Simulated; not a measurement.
Some values are withheld and marked by numbers in brackets.

## Bands by layer and vacuum level of monolayer T-PtS2, strain +4 %

The cell holds 3 atoms: 2 S and 1 Pt. Its edges and angles: a = 3.685 Å, b = 3.685 Å, c = 17.288 Å, α = 90.0°, β = 90.0°, γ = 120.0°. It derives from PtS2. How the cell was made: sheets cut from a layered crystal; 1 sheet; biaxial strain (%): 4.; then relaxed. Regions: L1, 1 atom (1 S); L2, 1 atom (1 Pt); L3, 1 atom (1 S). Vacuum lies along c.

- method: DFT, PBEsol, plane-wave PAW, scalar-relativistic; PAW set soft_1
- program: unnamed code
- settings of one run: cutoff 420 eV, 12×12×1 k-mesh, Fermi-Dirac occupations, smearing width 0.02 eV, photon energies (21.2, 60, 1486.7, 5414.7) eV, gaussian fwhm 0.45 eV, lorentzian fwhm at zero 0.1 eV, lorentzian slope 0.05 eV per eV, sample temperature 20 K, light linear, analyser angle 10 deg from the beam (unpolarised) or the polarisation (linear), emission gaussian fwhm 0.5 eV, emission angle 45 deg from the normal, DOS method Gaussian, spectral half width 0.08 eV, supercell matrix ([1, 0, 0], [0, 1, 0], [0, 0, 1]), paw, PAW set soft 1
- cost: 2 runs, 6.5 s in all on 4 threads of Arm Neoverse V1, shared host (the runs of this entry)
- notes: Spin–orbit coupling is left out, which matters for the heavy atoms here. The affinity uses the Kohn–Sham gap, which is too small, so the true affinity is lower and the true ionisation potential usually higher.
- ionisation potential: 6.23 eV
- electron affinity (Kohn–Sham): [1]

Fill in the bracketed values.

[1] electron affinity (Kohn–Sham) (PtS2): 4.79 eV. The valence top of monolayer T-PtS2, strain +4 % lies 6.23 eV below the vacuum and the lowest empty level 4.79 eV.

[Hosts, paths, dates, database ids (printed as entryN), source tags and the programs' standing remarks are cut or masked in the printed files.]

[Maps of the electrostatic potential energy from the program leave out the sawtooth potential of an applied field or a dipole correction, so their vacuum need not be flat; work functions include it.]
